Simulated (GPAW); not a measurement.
LiGeN (P6_3mc):

```cif
data_structure
_symmetry_space_group_name_H-M 'P 1'
_symmetry_Int_Tables_number 1
_cell_length_a 3.0124
_cell_length_b 3.0124
_cell_length_c 9.4195
_cell_angle_alpha 90.000
_cell_angle_beta 90.000
_cell_angle_gamma 120.000
_cell_volume 74.03
loop_
_atom_site_label
_atom_site_type_symbol
_atom_site_fract_x
_atom_site_fract_y
_atom_site_fract_z
_atom_site_occupancy
Ge1 Ge 0.00000 0.00000 0.99802 1
Ge2 Ge 0.00000 0.00000 0.49802 1
N1 N 0.66667 0.33333 0.10322 1
N2 N 0.33333 0.66667 0.60322 1
Li1 Li 0.33333 0.66667 0.24339 1
Li2 Li 0.66667 0.33333 0.74339 1
```

Problem. How large are the leading components of χ(2) far below the gap, by density functional theory with LDA, without spin-orbit coupling?

Solution. By program:

| component | GPAW, LDA, without local fields, mesh 10×10×4 (pm/V) |
| --- | --- |
| xxz | 77.6 |
| zxx | 30.2 |
| zzz | 83.8 |

Sizes are given without sign. The space group P6_3mc has no centre of inversion. Far below the gap xxz and zxx should agree (Kleinman symmetry); where they don't, the sum isn't converged. A semilocal gap that is too small makes χ(2) too large.

Measured cost of this study's runs, whether or not they are used above (GPAW, LDA, LiGeN, 6 atoms, cutoff 450 eV), all on 1 thread of Arm Neoverse V2, shared host:

| run | k-mesh | wall time |
| --- | --- | --- |
| SCF | 9×9×3 | 10 s |
| states at fixed density | 10×10×4 | 52 s |
| states and momentum matrix elements | 10×10×4 | 2.8 min |
| second-harmonic response | 10×10×4 | 77 s |

Each time is that of one step. Some steps read the files of earlier runs, which need not all be listed here.

[Logs are printed without paths, hosts, clocks, repeated set-up lines and the standing remarks that a program may print on its own settings, such as how far it seeks lower states.]
